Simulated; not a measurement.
# GdBr3: parallel and opposed starts

Does GdBr3 prefer parallel or opposed moments?

Main program and level: unnamed code; PBEsol with U = 4.8 eV on Gd f; plane-wave spin-polarised DFT, collinear, default PAW files, self-consistent single point.

In doubt: couplings from runs with rigid moments are approximate, which bears on exchange couplings and what follows from them.

**1. Set-up**

The structure is monoclinic, space group C2/m (No. 12). The conventional cell has a = 7.224 Å, b = 12.512 Å, c = 6.840 Å, α = 90.00°, β = 110.60°, γ = 90.00°. Gd has 6 Br at 2.68 to 2.89 Å nearest. Nearest to Br lie 2 Gd at 2.68 Å. Nearest to Br lie 2 Gd at 2.89 Å. Farther neighbours and most contacts between anions are not listed.

**2. Order 1, typed as ferro ++**

The first start has every moment pointing the same way.

Input file input.yaml:

```yaml
crystal:
  lattice:
    - [3.612, -6.256, 0.0]
    - [3.612, 6.256, 0.0]
    - [-2.4065968751, 0.0, 6.4026472245]
  atoms:
    - { symbol: Gd, position: [0.833, 0.167, 0.0], spin: 7.0 }
    - { symbol: Gd, position: [0.167, 0.833, 0.0], spin: 7.0 }
    - { symbol: Br, position: [0.21, 0.21, 0.21] }
    - { symbol: Br, position: [0.79, 0.79, 0.79] }
    - { symbol: Br, position: [0.083, 0.417, 0.75] }
    - { symbol: Br, position: [0.583, 0.917, 0.25] }
    - { symbol: Br, position: [0.917, 0.583, 0.25] }
    - { symbol: Br, position: [0.417, 0.083, 0.75] }
magnetization:
  spin_polarized: true
kpoints:
  mp_grid: { grid: [6, 6, 6] }
hamiltonian:
  xc: pbesol
  hubbard:
    sites: [{ species: Gd, l: f, u_eff: 4.8 }]
    projectors: ortho-atomic
scf:
  occupations: { method: fermi_dirac, width: 0.1 }
  lower_state_search: "off"
checkpoint:
  write: ground.run
  compress: false
  write_wavefunctions: false
  write_every: 100000
```

Launch:

```
$ dft run input.yaml --threads 4 --pin off --max-ram 8192MiB --backend cpu --events-out ev --progress --plain --runs-dir out
```

Numbers of over 12 decimals in the logs are rounded to 6 here.

The log of the run:

```text
Engine: dft, x86_64-unknown-linux-gnu
Pseudopotentials: kind: paw
Pseudopotential: Gd, paw, valence charge 18, recommended cutoff 420 eV (normal), Gd.paw
Pseudopotential: Br, paw, valence charge 7, recommended cutoff 420 eV (normal), Br.paw
Functional definition: PBEsol
  exchange = pbesol_x
  correlation = pbesol_c
Crystal: 8 atoms, lattice volume = 289.357 Å³
Basis set: ecut = 420 eV, 5623 PW (Γ)
Bands: 56, of which v1, the nominal top of the filled ones, is band 39 counted from 1 (38 counted from 0)
Symmetry: 4 space group operations
Space group: C2/m (ITA 12), of the structure as read, at distance tolerance 6.6e-5 Å
Magnetic group: BNS 12.58 (UNI 65), of the structure as read, at distance tolerance 6.6e-5 Å
k-points: 68 of 216
Non-local potential: Gd, projectors of the file, l = 0: 3, l = 1: 2, l = 2: 2, l = 3: 3
Non-local potential: Br, projectors of the file, l = 0: 2, l = 1: 2, l = 2: 2
PAW form: soft (Blöchl's): semilocal exchange-correlation on the pseudo side does not see the compensation charge
PAW frozen core: Gd, regenerated for the run's functional, and the local potential with it (the file was generated under x = pbe(κ = 0.804, μ = 0.219515), c = pbe(β = 0.066725))
PAW frozen core: Br, regenerated for the run's functional, and the local potential with it (the file was generated under x = pbe(κ = 0.804, μ = 0.219515), c = pbe(β = 0.066725))
PAW one-centre angular grid: Gd, 590 points (default); XC on 64 Gauss nodes
PAW one-centre angular grid: Br, 110 points (default); XC on 64 Gauss nodes
Initial density: superposition of atomic densities (chi_scale 0.1, normalization cell, long waves kept (reshape's long-wave potential 0.05 eV rms))
Starting moments: Σ|m| = 14 μB on 2 of 8 sites
Initial wavefunctions: pseudopotential atomic-orbital guess
Functional: x = pbesol(κ = 0.804, μ = 0.123457), c = pbesol(β = 0.046)
SCF iter   1: F=—  HF=-34912.136940 eV  |F-HF|=—  |Δ(HF+E_count)|=         —  Δρ=3.95e-1 (↑1.40e-1 ↓3.95e-1)  dr2=1.19e3  dr2_m=5.02e1  M=1.913 μB ∫|m|=2.036 μB  β_m=0.30  ethr=3.10e-3  ⟨swp⟩=7.9  Hψ=31674  notcnv=0
preconditioner: auto → Kerker (q_TF=auto, 2.193 Å⁻¹)  [metal: Δε(μ)=0.007 eV  Ē_g=7.946 eV  σ=0.100 eV  W_gap=0.02  n_scr=54 (ndim 8)  ℏωp=17.2 eV  f_vac=0.084  D(μ)=9.97/eV (n_scr^D=72)]
spin=Collinear: Kerker preconditioning applied to the charge; magnetization (m = ρ↑ − ρ↓) channel mixes plain (no charge-response kernel on spin).
SCF iter   2: F=—  HF=-35075.154019 eV  |F-HF|=—  |Δ(HF+E_count)|=    1.63e2  Δρ=4.20e-1 (↑4.20e-1 ↓2.44e-1)  dr2=1.20e3  dr2_m=2.37e1  M=2.515 μB ∫|m|=2.588 μB  β_m=0.30  ethr=3.10e-3  ⟨swp⟩=14.5  Hψ=53286  notcnv=0  defer=818
SCF iter   3: F=—  HF=-34887.760817 eV  |F-HF|=—  |Δ(HF+E_count)|=    1.87e2  Δρ=2.21e-1 (↑1.22e-1 ↓2.21e-1)  dr2=2.50e1  dr2_m=7.72e1  M=14.000 μB ∫|m|=14.267 μB  β_m=1.00  ethr=3.10e-3  ⟨swp⟩=10.5  Hψ=45431  notcnv=6  defer=233
SCF iter   4: F=—  HF=-34864.647159 eV  |F-HF|=—  |Δ(HF+E_count)|=    2.31e1  Δρ=4.75e-2 (↑1.31e-2 ↓4.75e-2)  dr2=4.96e0  dr2_m=1.97e0  M=14.000 μB ∫|m|=14.589 μB  β_m=1.00  ethr=3.10e-3  ⟨swp⟩=6.5  Hψ=22901  notcnv=0  defer=707
SCF iter   5: F=—  HF=-34875.577208 eV  |F-HF|=—  |Δ(HF+E_count)|=    1.09e1  Δρ=1.46e-2 (↑8.03e-3 ↓1.46e-2)  dr2=2.31e0  dr2_m=5.46e-2  M=13.867 μB ∫|m|=13.897 μB  β_m=0.30  ethr=3.10e-3  ⟨swp⟩=5.1  Hψ=24331  notcnv=0  defer=340
Mixer restart at iter 5: flushing history
spin-set hold released at iteration 5 (site moments contracting): the magnetisation degrees of freedom join the quasi-Newton model from the next iteration; the mixer history was flushed
SCF iter   6: F=—  HF=-34882.070049 eV  |F-HF|=—  |Δ(HF+E_count)|=    6.49e0  Δρ=8.07e-3 (↑3.72e-3 ↓8.07e-3)  dr2=5.71e-1  dr2_m=1.87e-2  M=14.000 μB ∫|m|=14.360 μB  β_m=0.60  ethr=2.96e-3  ⟨swp⟩=3.4  Hψ=16313  notcnv=0  defer=431
SCF iter   7: F=—  HF=-34890.757559 eV  |F-HF|=—  |Δ(HF+E_count)|=    8.69e0  Δρ=2.48e-2 (↑1.12e-2 ↓2.48e-2)  dr2=4.29e0  dr2_m=1.39e-1  M=13.924 μB ∫|m|=13.975 μB  β_m=0.51  ethr=7.32e-4  ⟨swp⟩=5.4  Hψ=25605  notcnv=0  defer=357
SCF iter   8: F=—  HF=-34888.852346 eV  |F-HF|=—  |Δ(HF+E_count)|=    1.91e0  Δρ=4.96e-3 (↑1.21e-3 ↓4.96e-3)  dr2=1.62e-1  dr2_m=1.60e-2  M=14.000 μB ∫|m|=14.343 μB  β_m=0.62  ethr=7.32e-4  ⟨swp⟩=4.6  Hψ=21015  notcnv=0  defer=438
SCF iter   9: F=—  HF=-34888.828419 eV  |F-HF|=—  |Δ(HF+E_count)|=   2.39e-2  Δρ=2.25e-3 (↑1.06e-3 ↓2.25e-3)  dr2=6.36e-2  dr2_m=4.84e-3  M=14.000 μB ∫|m|=14.344 μB  β_m=0.81  ethr=2.08e-4  ⟨swp⟩=5.2  Hψ=16005  notcnv=0  defer=268
SCF iter  10: F=—  HF=-34888.835169 eV  |F-HF|=—  |Δ(HF+E_count)|=   6.75e-3  Δρ=8.23e-4 (↑8.23e-4 ↓6.20e-4)  dr2=8.64e-3  dr2_m=1.06e-3  M=14.000 μB ∫|m|=14.334 μB  β_m=0.91  ethr=8.16e-5  ⟨swp⟩=2.2  Hψ=13096  notcnv=0  defer=258
SCF iter  11: F=—  HF=-34888.837441 eV  |F-HF|=—  |Δ(HF+E_count)|=   2.27e-3  Δρ=2.93e-4 (↑1.85e-4 ↓2.93e-4)  dr2=2.26e-3  dr2_m=3.72e-5  M=14.000 μB ∫|m|=14.335 μB  β_m=0.95  ethr=1.11e-5  ⟨swp⟩=2.0  Hψ=13220  notcnv=0  defer=256
SCF iter  12: F=—  HF=-34888.838994 eV  |F-HF|=—  |Δ(HF+E_count)|=   1.55e-3  Δρ=2.78e-4 (↑6.58e-5 ↓2.78e-4)  dr2=3.29e-4  dr2_m=5.99e-5  M=14.000 μB ∫|m|=14.333 μB  β_m=0.98  ethr=2.89e-6  ⟨swp⟩=2.0  Hψ=9888  notcnv=0  defer=256
SCF iter  13: F=—  HF=-34888.839092 eV  |F-HF|=—  |Δ(HF+E_count)|=   9.79e-5  Δρ=1.01e-4 (↑2.84e-5 ↓1.01e-4)  dr2=8.89e-5  dr2_m=5.98e-6  M=14.000 μB ∫|m|=14.334 μB  β_m=0.99  ethr=4.22e-7  ⟨swp⟩=2.3  Hψ=10599  notcnv=0  defer=256
SCF iter  14: F=—  HF=-34888.838993 eV  |F-HF|=—  |Δ(HF+E_count)|=   9.96e-5  Δρ=1.45e-5 (↑1.17e-5 ↓1.45e-5)  dr2=3.93e-6  dr2_m=3.08e-8  M=14.000 μB ∫|m|=14.334 μB  β_m=0.99  ethr=1.14e-7  ⟨swp⟩=2.1  Hψ=12730  notcnv=0  defer=256
SCF iter  15: F=—  HF=-34888.838995 eV  |F-HF|=—  |Δ(HF+E_count)|=   2.24e-6  Δρ=1.28e-5 (↑5.36e-6 ↓1.28e-5)  dr2=8.72e-7  dr2_m=1.62e-7  M=14.000 μB ∫|m|=14.334 μB  β_m=1.00  ethr=5.03e-9  ⟨swp⟩=2.2  Hψ=10966  notcnv=0  defer=256
SCF iter  16: F=-34888.838996 eV  HF=-34888.838996 eV  |F-HF|=1.02e-7  |Δ(HF+E_count)|=   6.79e-7  Δρ=1.59e-6 (↑1.59e-6 ↓1.56e-6)  dr2=6.53e-8  dr2_m=8.03e-11  M=14.000 μB ∫|m|=14.334 μB  ethr=1.28e-10  ⟨swp⟩=14.0  Hψ=41572  notcnv=0
SCF 1 converged in 16 iterations: F = -34888.838996 eV  dr2 = 6.53e-8
  greatest PAW one-centre occupation: 0.998 electrons in one spin orbital (limit 2), on the Gd atom at site 1 (counted from 0), in its partial waves of l = 0
SCF converged after 16 iterations
Magnetization: 14.0000 μB (46.0000 up, 32.0000 down)
Absolute magnetization: 14.3334 μB (∫|ρ↑−ρ↓|, with the PAW one-centre terms)
Spin contamination: 0.0206 ħ² per cell (⟨S²⟩ above its minimum at these occupations)
Per-site moments (μB) at R_I (Å): [(6.956411, 1.106646), (6.956411, 1.106646), (-0.020161, 1.106646), (-0.020161, 1.106646), (-0.023304, 1.190295), (-0.023304, 1.190295), (-0.023304, 1.190295), (-0.023304, 1.190295)]
Free energy (F): -34888.838996 eV
Harris-Foulkes:  -34888.838996 eV  (|F-HF|=1.02e-7)
Internal energy: -34888.838996 eV  (E = F + TS)
E sigma→0 (E₀):  -34888.838996 eV
Entropy (-TS):   -0.000000 eV (-0.000 meV/atom)
Fermi energy:    4.144444 eV
--- Per-component energies (eV) ---
  E_band       = -515.053721
  E_kinetic    = 1608.384528
  E_local      = -8363.768279  (includes V_loc(G=0)·N_el)
  E_nonlocal   = 1003.137345
  E_hartree    = 3339.475416
  E_xc         = -2034.113700
  E_vxc        = -1129.543598  (∫ρ·V_xc dr)
  E_hubbard    = 0.316615  (on-site DFT+U / exact-exchange correction)
  E_vhub       = -33.221537  (the Hubbard potential's part of the band-sum identity)
  E_paw        = -25908.847675  (= ΣΔE_a)
  E_vpaw       = -278.994601  (= ΣTr[D̂ρ^β])
  E_aug_tail   = -0.000001  (compensation charges beyond the density's cutoff)
  E_ewald      = -4535.299208
  E_core_change = 1.875964  (= ΣΔE_core)
  E_smearing   = -0.000000  (= −TS)
  E_closure    = -0.000000  (closes the sum)
  Σ components = -34888.838996   (vs F -34888.838996, Δ=0.00e0)
Occupation matrices written to <dir>
```

It took 57 s on 4 threads of Intel Xeon Platinum 8488C (Sapphire Rapids), shared host; peak memory 2.1 GiB; 3.2 min of CPU time.

Reading the cycles: dr2 is the Hartree energy of the density residual (eV), the measure of convergence; HF is the Harris–Foulkes estimate of the energy, which meets the free energy F at convergence.

Site moment by atom:

```
atom  site moment (μB)
 Gd1              6.96
 Gd2              6.96
 Br3             -0.02
 Br4             -0.02
 Br5             -0.02
 Br6             -0.02
 Br7             -0.02
 Br8             -0.02
```

The run ends ferromagnetic, with moments up to 6.96 μB.

**3. Start 2: antiferro +−**

Opposed moments come next; the k mesh has the same density, so that energies compare.

Edit input.yaml of step 2 so:

```diff
@@ -7,3 +7,3 @@
     - { symbol: Gd, position: [0.833, 0.167, 0.0], spin: 7.0 }
-    - { symbol: Gd, position: [0.167, 0.833, 0.0], spin: 7.0 }
+    - { symbol: Gd, position: [0.167, 0.833, 0.0], spin: -7.0 }
     - { symbol: Br, position: [0.21, 0.21, 0.21] }
```

The log of the run:

```text
[...]
Crystal: 8 atoms, lattice volume = 289.357 Å³
Basis set: ecut = 420 eV, 5623 PW (Γ)
Bands: 56, of which v1, the nominal top of the filled ones, is band 39 counted from 1 (38 counted from 0)
Symmetry: 2 space group operations
[...]
k-points: 68 of 216 (time reversal used)
[...]
Starting moments: Σ|m| = 14 μB on 2 of 8 sites
Starting magnetic order: antiferromagnet; an inversion exchanges its spin sublattices: spin-degenerate at every k-point
[...]
SCF iter   1: F=—  HF=-34912.300296 eV  |F-HF|=—  |Δ(HF+E_count)|=         —  Δρ=2.96e-1 (↑2.96e-1 ↓2.96e-1)  dr2=1.19e3  dr2_m=5.00e1  M=-0.000 μB ∫|m|=2.173 μB  β_m=0.30  ethr=3.10e-3  ⟨swp⟩=6.1  Hψ=29977  notcnv=0  defer=98
[...]
SCF iter  18: F=-34888.840292 eV  HF=-34888.840292 eV  |F-HF|=7.60e-8  |Δ(HF+E_count)|=   5.43e-7  Δρ=1.26e-6 (↑1.26e-6 ↓1.22e-6)  dr2=3.78e-8  dr2_m=1.66e-10  M=-0.000 μB ∫|m|=14.268 μB  ethr=1.28e-10  ⟨swp⟩=16.8  Hψ=43263  notcnv=0
SCF 1 converged in 18 iterations: F = -34888.840292 eV  dr2 = 3.78e-8
[...]
SCF converged after 18 iterations
Magnetization: -0.0000 μB (39.0000 up, 39.0000 down)
Absolute magnetization: 14.2659 μB (∫|ρ↑−ρ↓|, with the PAW one-centre terms)
[...]
Per-site moments (μB) at R_I (Å): [(6.956756, 1.106646), (-6.956757, 1.106646), (-1.0679161948579455e-7, 1.106646), (-1.0679161922547333e-7, 1.106646), (-6.740177218286591e-5, 1.190295), (-6.74017721828462e-5, 1.190295), (6.720914741520657e-5, 1.190295), (6.720914741439825e-5, 1.190295)]
Free energy (F): -34888.840292 eV
[...]
Internal energy: -34888.840292 eV  (E = F + TS)
E sigma→0 (E₀):  -34888.840292 eV
Entropy (-TS):   -0.000000 eV (-0.000 meV/atom)
Fermi energy:    4.175984 eV
[...]
Occupation matrices written to <dir>
```

Elapsed: 90 s, on 4 threads; peak memory 2.2 GiB.

Site moment by atom:

```
atom  site moment (μB)
 Gd1              6.96
 Gd2             -6.96
 Br3              0.00
 Br4              0.00
 Br5              0.00
 Br6              0.00
 Br7              0.00
 Br8              0.00
```

The run ends antiferromagnetic, with moments up to 6.96 μB, 0.162 meV an atom below the first run in free energy.

**4. Run 3 (antiferro q=(0,1/2,0) +−−+)**

Wavevectors q are in fractions of the reciprocal vectors of the first cell as typed.

The cell is doubled to 16 atoms to hold this order.

input.yaml, the sections that differ from step 3:

```yaml
crystal:
  lattice:
    - [3.612, -6.256, 0.0]
    - [7.224, 12.512, 0.0]
    - [-2.4065968751, 0.0, 6.4026472245]
  atoms:
    - { symbol: Gd, position: [0.833, 0.0835, 0.0], spin: 7.0 }
    - { symbol: Gd, position: [0.833, 0.5835, 0.0], spin: -7.0 }
    - { symbol: Gd, position: [0.167, 0.4165, 0.0], spin: -7.0 }
    - { symbol: Gd, position: [0.167, 0.9165, 0.0], spin: 7.0 }
    - { symbol: Br, position: [0.21, 0.105, 0.21] }
    - { symbol: Br, position: [0.21, 0.605, 0.21] }
    - { symbol: Br, position: [0.79, 0.395, 0.79] }
    - { symbol: Br, position: [0.79, 0.895, 0.79] }
    - { symbol: Br, position: [0.083, 0.2085, 0.75] }
    - { symbol: Br, position: [0.083, 0.7085, 0.75] }
    - { symbol: Br, position: [0.583, 0.4585, 0.25] }
    - { symbol: Br, position: [0.583, 0.9585, 0.25] }
    - { symbol: Br, position: [0.917, 0.2915, 0.25] }
    - { symbol: Br, position: [0.917, 0.7915, 0.25] }
    - { symbol: Br, position: [0.417, 0.0415, 0.75] }
    - { symbol: Br, position: [0.417, 0.5415, 0.75] }
kpoints:
  mp_grid: { grid: [6, 3, 6] }
# magnetization, hamiltonian, scf, checkpoint: as in step 3
```

The log of the run:

```text
[...]
Crystal: 16 atoms, lattice volume = 578.714 Å³
Basis set: ecut = 420 eV, 11287 PW (Γ)
Bands: 111, of which v1, the nominal top of the filled ones, is band 78 counted from 1 (77 counted from 0)
Symmetry: 2 space group operations
[...]
k-points: 56 of 108
[...]
Starting moments: Σ|m| = 28 μB on 4 of 16 sites
[...]
Free energy (F): -69777.678467 eV
[...]
Internal energy: -69777.678467 eV  (E = F + TS)
E sigma→0 (E₀):  -69777.678467 eV
Entropy (-TS):   -0.000000 eV (-0.000 meV/atom)
Fermi energy:    4.158698 eV
[...]
Occupation matrices written to <dir>
[key lines of the parts left out:]
SCF converged after 16 iterations
Magnetization: 0.0000 μB (78.0000 up, 78.0000 down)
```

Elapsed: 1.8 min, on 4 threads; peak memory 5.9 GiB; 7.1 min of CPU time.

Site moment by atom:

| atom | site moment (μB) |
| --- | --- |
| Gd1 | 6.96 |
| Gd2 | -6.96 |
| Gd3 | -6.96 |
| Gd4 | 6.96 |
| Br5 | -0.02 |
| Br6 | 0.02 |
| Br7 | 0.02 |
| Br8 | -0.02 |
| Br9 | 0.00 |
| Br10 | 0.00 |
| Br11 | 0.02 |
| Br12 | -0.02 |
| Br13 | 0.00 |
| Br14 | 0.00 |
| Br15 | -0.02 |
| Br16 | 0.02 |

The run ends antiferromagnetic, with moments up to 6.96 μB.

**5. Run 4 (antiferro q=(0,1/2,0) +−+−)**

A self-consistent run from these starting moments shows which magnetic state they lead to.

The cell is doubled to 16 atoms to hold this order.

Edit input.yaml of step 4 so:

```diff
@@ -8,4 +8,4 @@
     - { symbol: Gd, position: [0.833, 0.5835, 0.0], spin: -7.0 }
-    - { symbol: Gd, position: [0.167, 0.4165, 0.0], spin: -7.0 }
-    - { symbol: Gd, position: [0.167, 0.9165, 0.0], spin: 7.0 }
+    - { symbol: Gd, position: [0.167, 0.4165, 0.0], spin: 7.0 }
+    - { symbol: Gd, position: [0.167, 0.9165, 0.0], spin: -7.0 }
     - { symbol: Br, position: [0.21, 0.105, 0.21] }
```

The log of the run:

```text
[...]
Crystal: 16 atoms, lattice volume = 578.714 Å³
Basis set: ecut = 420 eV, 11287 PW (Γ)
Bands: 111, of which v1, the nominal top of the filled ones, is band 78 counted from 1 (77 counted from 0)
Symmetry: 2 space group operations
[...]
k-points: 56 of 108
[...]
Starting moments: Σ|m| = 28 μB on 4 of 16 sites
[...]
Free energy (F): -69777.680215 eV
[...]
Internal energy: -69777.680215 eV  (E = F + TS)
E sigma→0 (E₀):  -69777.680215 eV
Entropy (-TS):   -0.000000 eV (-0.000 meV/atom)
Fermi energy:    4.168662 eV
[...]
Occupation matrices written to <dir>
[key lines of the parts left out:]
SCF converged after 16 iterations
Magnetization: 0.0000 μB (78.0000 up, 78.0000 down)
```

The job ended after 2 min (4 threads; peak memory 5.7 GiB; 7.8 min of CPU time).

The run ends antiferromagnetic, with moments up to 6.96 μB, 0.139 meV an atom below the first run in free energy.

**6. Energies of the orders**

Lowest of the starts tried; no proof of the ground state. Ranking, by row:

```
               typed order        final state  order kept  energy over the lowest (meV an atom)  energy (meV a magnetic atom)  largest moment (μB)  net moment (μB a cell)  atoms
              antiferro +-  antiferromagnetic         yes                                     0                             0                6.957                       0      8
antiferro q=(0,1/2,0) +-+-  antiferromagnetic         yes                                 0.023                         0.092                6.957                       0     16
antiferro q=(0,1/2,0) +--+  antiferromagnetic         yes                                 0.132                         0.529                6.956                       0     16
                  ferro ++      ferromagnetic         yes                                 0.162                         0.648                6.956                      14      8
```

**7. Check by the couplings**

Couplings from a run on the lowest state (rigid moments), the nearest shells, then any above a tenth of the largest J:

| pair | distance (Å) | mean J (meV) | range within the shell (meV) |
| --- | --- | --- | --- |
| Gd–Gd | 4.17 | -0.0867 | 0 |
| Gd–Gd | 4.18 | -0.229 | 0 |
| Gd–Gd | 6.84 | -5.6e-4 | 0 |
| Gd–Gd | 7.22 | -0.00164 | 0 |
| Gd–Gd | 8.01 | -0.00136 | 0 |
| Gd–Gd | 8.33 | -0.00205 | 0 |
| Gd–Gd | 8.35 | -0.00114 | 0 |
| Gd–Gd | 9.03 | -2.1e-4 | 0 |

With E = −Σ J e·e over ordered pairs, summed pair by pair out to 11.04 Å, the orders cost (meV a magnetic atom):

```csv
typed order,self-consistent,from the couplings
antiferro +-,0.0,0.0
"antiferro q=(0,1/2,0) +-+-",0.1,0.2
"antiferro q=(0,1/2,0) +--+",0.5,0.6
ferro ++,0.6,0.8
```

**8. Results**

| Property | Result |
| --- | --- |
| lowest state found | antiferromagnetic (typed antiferro +−) |
| largest site moment in that state | 6.96 μB |
| net moment a cell in that state | 0 μB |
| next state | antiferromagnetic, 0.0924 meV a magnetic atom higher |

In words: Of the runs that finished, the antiferromagnetic state from the start «antiferro +−» lies lowest, with moments up to 6.96 μB, 0.092 meV a magnetic atom below the next, another antiferromagnetic state. The two lowest states lie so close that the mesh, the functional or spin–orbit coupling could swap them. The moments on Gd change by no more than 1 % between the orders, so they keep their size. The couplings rank the orders as the self-consistent runs do; the largest miss is 0.175 meV, on an order at 0.648 meV.

What this leaves open: Only 4 distinct end states were reached, which is no proof of the ground state: further patterns and wavevectors are not in the ranking. The cell is a database entry; whether it is the phase that this substance takes at low temperature was not checked, so the results belong to this structure alone. The program's own search for lower states was off in the run that this rests on. The 4f shell is half filled, so it carries no orbital moment to first order.

[Logs and program files are shortened in this print: banners, set-up blocks, solver, clock and traceback lines can be left out without a mark of their own.]

[Logs are printed without paths, hosts, clocks, repeated set-up lines and the standing remarks that a program may print on its own settings, such as how far it seeks lower states.]

[Hosts, paths, dates, database ids (printed as entryN), source tags and the programs' standing remarks are cut or masked in the printed files.]

[Where a cell is said to come from a database of computed structures, the database is the Materials Project.]
